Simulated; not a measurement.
# Sharvin conductance of Ti (Im-3m)

Aim: how many channels does Ti (Im-3m) offer at the Fermi level along one axis?

Method: plane-wave DFT, PBE, norm-conserving files; ballistic transport by layer matching (Landauer), zero bias.

Most raw output is cut from this account.

This is not the structure that Ti takes at ambient pressure and room temperature (hexagonal, No. 194); it is a model or a phase of other conditions.

## Step 1: The structure

Symmetry: Im-3m, No. 229, cubic system. The conventional cell has a = 3.282 Å, b = 3.282 Å, c = 3.282 Å, α = 90.00°, β = 90.00°, γ = 90.00°. Nearest to Ti lie 8 Ti at 2.84 Å.

As a file:

```cif
data_structure
_symmetry_space_group_name_H-M 'P 1'
_symmetry_Int_Tables_number 1
_cell_length_a 2.8423
_cell_length_b 2.8423
_cell_length_c 2.8423
_cell_angle_alpha 109.471
_cell_angle_beta 109.471
_cell_angle_gamma 109.471
_cell_volume 17.68
loop_
_atom_site_label
_atom_site_type_symbol
_atom_site_fract_x
_atom_site_fract_y
_atom_site_fract_z
_atom_site_occupancy
Ti1 Ti 0.00000 0.00000 0.00000 1
```

## Step 2: The bulk crystal

A single point of the primitive cell comes first: the pressure and the density of states show where the cell and the Fermi level stand, and the states by energy give velocity sums over the whole Fermi surface.

File input.yaml:

```yaml
crystal:
  lattice:
    - [-1.641, 1.641, 1.641]
    - [1.641, -1.641, 1.641]
    - [1.641, 1.641, -1.641]
  atoms:
    - { symbol: Ti, position: [0.0, 0.0, 0.0] }
hamiltonian:
  xc: pbe
  pseudopotentials: { kind: nc }
scf:
  occupations: { method: fermi_dirac, width: 0.05 }
kpoints:
  mp_grid: { grid: [17, 17, 17] }
output:
  states_by_energy: { minimum_broadening: 0.025 }
  dos: { projected: false, e_range: [-8, 6], de: 0.05 }
  forces: true
  stress: true
  write_potential: true
  write_density: true
  volumetric_format: npy
  elf: true
```

Command:

```sh
$ dft run input.yaml --threads 2 --pin off --max-ram 4096MiB --backend cpu --events-out ev --progress --plain --runs-dir out
```

The job ended after 1.9 min (2 threads of Arm Neoverse N1, shared host; peak memory 0.69 GiB; 2.9 min of CPU time).

This step gave:

| Quantity | Value |
| --- | --- |
| free energy | -1618.2232 eV |
| energy at zero smearing | -1618.2135 eV |
| Fermi energy | 12.85 eV |
| pressure | -2.423 GPa |

The density of states has structure finer than the step of the table below, so its rows give means over 0.25 eV, whole bins alone (the curve runs from -8 to 2.4 eV). Peaks (eV: height): -1.550: 1.65, -0.350: 2.81, 0.200: 2.85.

Cut short of the highest computed levels, where the bands run out. The density of states by energy, zero at the Fermi level; means over each step:

```tsv
energy (eV)	density of states (states/eV a cell)
-6.25	0
-6.00	3.4e-4
-5.75	0.0276
-5.50	0.0572
-5.25	0.0775
-5.00	0.0953
-4.75	0.114
-4.50	0.132
-4.25	0.152
-4.00	0.173
-3.75	0.198
-3.50	0.228
-3.25	0.266
-3.00	0.317
-2.75	0.396
-2.50	0.591
-2.25	0.844
-2.00	0.960
-1.75	1.33
-1.50	1.40
-1.25	0.890
-1.00	0.690
-0.75	0.821
-0.50	2.40
-0.25	2.69
0.00	2.23
0.25	2.56
0.50	1.72
0.75	1.28
1.00	0.545
1.25	0.371
1.50	0.514
1.75	0.847
2.00	1.48
2.25	1.89
```

Electrostatic potential energy in the ac plane of the conventional cell at fractional y = 0.000, with atoms of Ti within 0.2 Å of it. With pseudopotentials it is smooth inside the atoms' cores, unlike the true potential.

Values in eV, 14 rows by 14 columns, each cell a mean:
```
-115 -102  -58  -13    4   11   14   15   13    9    1  -24  -75 -107
 -89  -70  -31   -4    6   12   14   15   14   10    4   -9  -45  -75
 -31  -20   -5    4   10   13   15   15   14   12    8    2   -9  -24
   0    2    6    9   12   14   15   15   15   13   11    8    4    1
   9   10   11   12   14   15   15   15   15   14   13   12   10    9
  13   14   14   14   15   15   15   15   15   15   15   14   14   13
  15   15   15   15   15   15   15   15   15   15   15   15   15   15
  14   14   14   15   15   15   15   15   15   15   15   15   14   14
  11   11   12   13   14   15   15   15   15   15   14   13   12   11
   3    5    7   10   13   14   15   15   15   14   12   10    6    4
 -18  -11   -1    6   10   13   15   15   14   12    9    4   -4  -13
 -69  -52  -21   -1    7   12   14   15   14   11    6   -5  -31  -58
-114  -97  -52  -11    5   11   14   15   14   10    2  -20  -70 -102
-117 -114  -69  -18    3   11   14   15   13    9    0  -31  -89 -115
```
Columns run along a (3.3 Å; values clipped at the 3rd and 97th percentile), rows up along c (3.3 Å), edges of the conventional cell, whose origin can differ from the input's. Atoms in or near the plane, at fractional coordinates: Ti at (0.00, 0.00).

ELF in the ac plane of the conventional cell at fractional y = 0.000, with atoms of Ti within 0.2 Å of it. It is the smooth field of the valence electrons, not physical close to the nuclei.

Values, 14 rows by 14 columns, each cell a mean:
```
0.39 0.62 0.75 0.50 0.20 0.21 0.38 0.47 0.34 0.17 0.25 0.60 0.79 0.58
0.74 0.76 0.66 0.36 0.18 0.25 0.43 0.52 0.39 0.20 0.18 0.45 0.74 0.79
0.67 0.57 0.37 0.19 0.19 0.35 0.51 0.57 0.48 0.28 0.16 0.22 0.45 0.60
0.27 0.24 0.18 0.18 0.29 0.45 0.55 0.58 0.53 0.40 0.24 0.16 0.18 0.25
0.16 0.18 0.22 0.31 0.42 0.51 0.54 0.55 0.54 0.49 0.40 0.28 0.20 0.17
0.31 0.35 0.42 0.50 0.54 0.54 0.52 0.50 0.52 0.54 0.53 0.48 0.39 0.34
0.45 0.48 0.53 0.57 0.57 0.53 0.49 0.48 0.50 0.55 0.58 0.57 0.52 0.47
0.36 0.39 0.47 0.53 0.55 0.54 0.51 0.49 0.52 0.54 0.55 0.51 0.43 0.38
0.19 0.21 0.28 0.38 0.48 0.53 0.54 0.53 0.54 0.51 0.45 0.35 0.25 0.21
0.21 0.18 0.16 0.20 0.33 0.48 0.55 0.57 0.54 0.42 0.29 0.19 0.18 0.20
0.56 0.47 0.28 0.16 0.20 0.38 0.53 0.57 0.50 0.31 0.18 0.19 0.36 0.50
0.78 0.76 0.58 0.28 0.16 0.28 0.47 0.53 0.42 0.22 0.18 0.37 0.66 0.75
0.51 0.71 0.76 0.47 0.18 0.21 0.39 0.48 0.35 0.18 0.24 0.57 0.76 0.62
0.13 0.51 0.78 0.56 0.21 0.19 0.36 0.45 0.31 0.16 0.27 0.67 0.74 0.39
```
Columns run along a (3.3 Å), rows up along c (3.3 Å), edges of the conventional cell, whose origin can differ from the input's. Atoms in or near the plane, at fractional coordinates: Ti at (0.00, 0.00).

Valence density in the ac plane of the conventional cell at fractional y = 0.000, with atoms of Ti within 0.2 Å of it. It is the smooth field of the valence electrons, not physical close to the nuclei.

Ten even steps from '_' (0.2 e/Å³) to '@' (8.0 e/Å³), each cell a mean:
```
%%@@++..______________::##@@
%%##--________________..==##
::::____________________..::
____________________________
____________________________
____________________________
____________________________
____________________________
____________________________
____________________________
....______________________..
**++::__________________--++
@@@@++..______________::##@@
--@@**..______________::%%%%
```
Columns run along a (3.3 Å), rows up along c (3.3 Å), edges of the conventional cell, whose origin can differ from the input's. Atoms in or near the plane, at fractional coordinates: Ti at (0.00, 0.00).

The pressure of -2.4 GPa shows that this functional would shrink the cell, by an amount that the stiffness sets; the lattice is kept as given.

## Step 3: Current along the normal of (100)

The cell is set up so that its first two vectors span the (100) plane. A perfect crystal passes every channel, so the count of right-moving states at the Fermi level is the result. The mesh across the current, 26×26, is finer than the density's, because channels open and close sharply across the zone. Energies from -0.27 to 0.27 eV in steps of 0.036 eV cover the slope of the Fermi function at 300 K, so the program can form a conductance.

System of this step: Ti. It takes space group Im-3m (No. 229, cubic). Conventional cell: a = 3.282 Å, b = 3.282 Å, c = 3.282 Å, α = 90.00°, β = 90.00°, γ = 90.00°. Ti has 8 Ti at 2.84 Å nearest. built on the (1 0 0) plane.

input.yaml, the sections that differ from step 2:

```yaml
crystal:
  lattice:
    - [3.282, 0.0, 0.0]
    - [0.0, 3.282, 0.0]
    - [0.0, 0.0, 3.282]
  atoms:
    - { symbol: Ti, position: [0.0, 0.0, 0.0] }
    - { symbol: Ti, position: [0.5, 0.5, 0.5] }
kpoints:
  mp_grid: { grid: [12, 12, 12] }
output:
  transmission:
    leads: [[0, 0]]
    kmesh: [26, 26]
    e_range: [-0.27, 0.27]
    de: 0.036
# hamiltonian, scf: as in step 2
```

Wall time 39 min (2 threads); peak memory 0.6 GiB.

Numbers from this step:

| Item | Value |
| --- | --- |
| free energy | -3236.4455 eV |
| energy at zero smearing | -3236.4259 eV |
| Fermi energy | 12.86 eV |
| cell area | 10.77 Å² |
| ballistic conductance of the lead | 1.63e15 S/m² |
| estimated errors of the lead's conductance | 0, 4, 0 % (band edges, k-mesh, distance from neutral) |
| lead conductance per cell | 2.270 G₀ |

Per spin. Table of open channels, zone mean, lead by energy, zero at the Fermi level:

```tsv
energy (eV)	open channels, zone mean, lead
-0.270	2.28
-0.234	2.31
-0.198	2.30
-0.162	2.29
-0.126	2.39
-0.090	2.34
-0.054	2.29
-0.018	2.29
0.018	2.29
0.054	2.23
0.090	2.31
0.126	2.53
0.162	2.61
0.198	2.66
0.234	2.67
0.270	2.58
```

Open channels over k1 and k2. At -0.0180 eV from the Fermi level (the log's summary may quote the solved energy on the other side of it).

Ten even steps from '0' (0.00) to '9' (6.00):
```
33333588511155511158853333
33335588811155511188855333
33335358851155511588535333
33553355885155515885533553
35533555881155511885553355
98855555811111111185555588
68885558111111111118555888
05888881111111111111888885
01158811111111111111188511
01115111111111111111115111
01111111111111111111111111
95555511111111111111155555
95555511111111111111155555
95555511111111111111155555
01111111111111111111111111
01115111111111111111115111
01158811111111111111188511
05888881111111111111888885
68885558111111111118555888
98855555811111111185555588
35533555881155511885553355
33553355885155515885533553
33335358851155511588535333
33335588811155511188855333
33333588511155511158853333
33333396000099900006933333
```
Columns: k1 (b1) from -0.5 to 0.462; rows upwards: k2 (b2) from -0.5 to 0.462.

K parallel (0, 0); listed up to 1.5 Å⁻¹. Table of Im kz of the slowest decaying states by energy, zero at the Fermi level:

```tsv
energy (eV)	decay 1 (Å⁻¹)	decay 2 (Å⁻¹)	decay 3 (Å⁻¹)	decay 4 (Å⁻¹)
-0.270	0.408	0.770	0.818	1.08
-0.234	0.411	0.762	0.807	1.08
-0.198	0.413	0.753	0.796	1.07
-0.162	0.415	0.745	0.785	1.07
-0.126	0.418	0.736	0.773	1.06
-0.090	0.420	0.727	0.761	1.06
-0.054	0.422	0.718	0.749	1.05
-0.018	0.424	0.708	0.737	1.05
0.018	0.426	0.698	0.724	1.04
0.054	0.428	0.689	0.711	1.04
0.090	0.430	0.678	0.698	1.03
0.126	0.432	0.668	0.685	1.03
0.162	0.434	0.657	0.671	1.02
0.198	0.435	0.646	0.657	1.01
0.234	0.437	0.634	0.642	1.01
0.270	0.439	0.622	0.627	1.00
```

The program's largest error estimate for it is 4 %, from the k-mesh.

By hand: G/A = G0 N/A = 7.748×10⁻⁵ S × 2.270 / 10.77×10⁻²⁰ m² = 1.63×10¹⁵ S/m², with N the thermal mean of the channels per spin.

## Step 4: Current along the normal of (110)

The cell is set up so that its first two vectors span the (110) plane. A perfect crystal passes every channel, so the count of right-moving states at the Fermi level is the result.

This run holds the same structure in another cell (a 3.282 → 2.842 Å, b 3.282 → 2.842 Å, c 3.282 → 4.641 Å, γ 90.0 → 109.5°).

input.yaml, the sections that differ from step 3:

```yaml
crystal:
  lattice:
    - [2.8422953752, 0.0, 0.0]
    - [-0.9474317917, 2.6797417786, 0.0]
    - [0.0, 0.0, 4.6414489117]
  atoms:
    - { symbol: Ti, position: [0.0, 0.0, 0.0] }
    - { symbol: Ti, position: [0.5, 0.5, 0.5] }
kpoints:
  mp_grid: { grid: [15, 15, 9] }
output:
  transmission:
    leads: [[0, 0]]
    kmesh: [30, 30]
    e_range: [-0.27, 0.27]
    de: 0.036
# hamiltonian, scf: as in step 3
```

Elapsed: 48 min, on 2 threads; peak memory 0.66 GiB.

The run was cut off at the time limit after its SCF cycle had converged; no result of it is taken.

The program's message: “Error: SIGTERM received: cancelled by the caller after 1920 completed steps of the transmission, in an analysis behind the self-consistent cycle: that cycle's result was reported, and what else the de …”

## Step 5: Current along the normal of (111)

The cell is set up so that its first two vectors span the (111) plane. A perfect crystal passes every channel, so the count of right-moving states at the Fermi level is the result.

System of this step: Ti. Symmetry: Im-3m, No. 229, cubic system. Conventional cell: a = 3.282 Å, b = 3.282 Å, c = 3.282 Å, α = 90.00°, β = 90.00°, γ = 90.00°. Nearest to Ti lie 8 Ti at 2.84 Å. built on the (1 1 1) plane.

File input.yaml:

```yaml
crystal:
  lattice:
    - [4.6414489117, 0.0, 0.0]
    - [-2.3207244559, 4.0196126679, 0.0]
    - [0.0, 0.0, 2.8422953752]
  atoms:
    - { symbol: Ti, position: [0.0, 0.0, 0.0] }
    - { symbol: Ti, position: [0.3333333333, 0.6666666667, 0.3333333333] }
    - { symbol: Ti, position: [0.6666666667, 0.3333333333, 0.6666666667] }
hamiltonian:
  xc: pbe
  pseudopotentials: { kind: nc }
scf:
  occupations: { method: fermi_dirac, width: 0.05 }
kpoints:
  mp_grid: { grid: [10, 10, 14] }
output:
  transmission:
    leads: [[0, 0]]
    kmesh: [20, 20]
    e_range: [-0.27, 0.27]
    de: 0.036
```

Wall time 9.3 min (2 threads); peak memory 1.3 GiB.

The run was cut off at the time limit after its SCF cycle had converged; no result of it is taken.

## Step 6: Figures of merit

This step: plane-wave DFT, PBE, norm-conserving files; ballistic transport by layer matching (Landauer), zero bias; Drude sums at 300 K from the states by energy.

Numbers from this step:

- neutral level: -4.45e-4 eV from the run's Fermi level
- DOS at the Fermi level: 2.290 states/eV a cell
- DOS at the Fermi level per atom: 2.290 states/eV an atom
- plasma energies: 5.785, 5.785, 5.785 eV
- r.m.s. Fermi speed: 314433 m/s
- resistivity × relaxation time, principal values: 1.46e-21, 1.46e-21, 1.46e-21 Ω m s
- resistivity × relaxation time: 1.46e-21 Ω m s

Conductivity over relaxation time, 300 K, Cartesian axes of the cell (S/(m s)):

```
684047000000000032768                     0                     0
                    0 684047000000000032768                     0
                    0                     0 684047000000000032768
```

The density of states, thermal kernel of 300 K by energy, zero at the neutral level; read off at these points:

```tsv
energy (eV)	density of states, thermal kernel of 300 K (states/eV a cell)
-1.50	1.47
-1.35	1.00
-1.20	0.840
-1.05	0.770
-0.95	0.673
-0.80	0.615
-0.65	1.67
-0.50	2.33
-0.35	2.67
-0.20	2.53
-0.05	2.34
0.00	2.29
0.05	2.29
0.20	2.62
0.35	2.11
0.50	1.66
0.65	1.40
0.80	1.20
0.95	0.790
1.05	0.409
1.20	0.379
1.35	0.434
1.50	0.525
```

The squared plasma energy, xx = yy = zz by chemical potential, zero at the neutral level:

```tsv
chemical potential (eV)	squared plasma energy, xx = yy = zz (eV²)
-1.50	24.0
-1.40	21.9
-1.30	19.9
-1.20	18.0
-1.10	15.9
-1.00	13.9
-0.90	12.6
-0.80	12.2
-0.65	14.7
-0.55	19.7
-0.45	23.9
-0.35	28.2
-0.25	31.5
-0.15	33.3
-0.05	33.7
0.00	33.5
0.05	33.6
0.15	38.7
0.25	42.4
0.35	41.8
0.45	39.7
0.55	36.7
0.65	33.1
0.80	26.7
0.90	21.8
1.00	18.0
1.10	17.0
1.20	17.3
1.30	18.2
1.40	19.6
1.50	21.3
```

The last column is rho x lambda for a spherical Fermi surface alone. Sharvin, by row:

```tsv
run	G per area (S/m²)	0.75 / (G per area) (Ω m²)
hkl100	1.63e15	4.59e-16
```

## Step 7: Results

| Property | Result |
| --- | --- |
| Sharvin conductance along the normal of (100) | 1.6e15 S/m² |
| DOS at the Fermi level per atom | 2.29 states/eV an atom |
| r.m.s. Fermi speed | 3.1e5 m/s |
| resistivity × relaxation time | 1.5e-21 Ω m s |

What this shows: Ti (Im-3m) conducts ballistically at 1.6×10¹⁵ S/m² along the one direction obtained, above copper's free-electron value, G0 k_F²/4π = 1.14×10¹⁵ S/m² for k_F = 1.36 Å⁻¹. This is a form of Ti that a database lists, not the one stable at room conditions. One direction alone gave a result, so an average ρλ isn't obtained. The principal plasma energies differ by 0 %, so the anisotropy is slight. Not obtained: the (110), (111) direction, whose run ended before the conductance. A ballistic conductance counts channels; it says nothing of how often electrons scatter.

[Logs are printed without paths, hosts, clocks, repeated set-up lines and the standing remarks that a program may print on its own settings, such as how far it seeks lower states.]

[Hosts, paths, dates, database ids (printed as entryN), source tags and the programs' standing remarks are cut or masked in the printed files.]
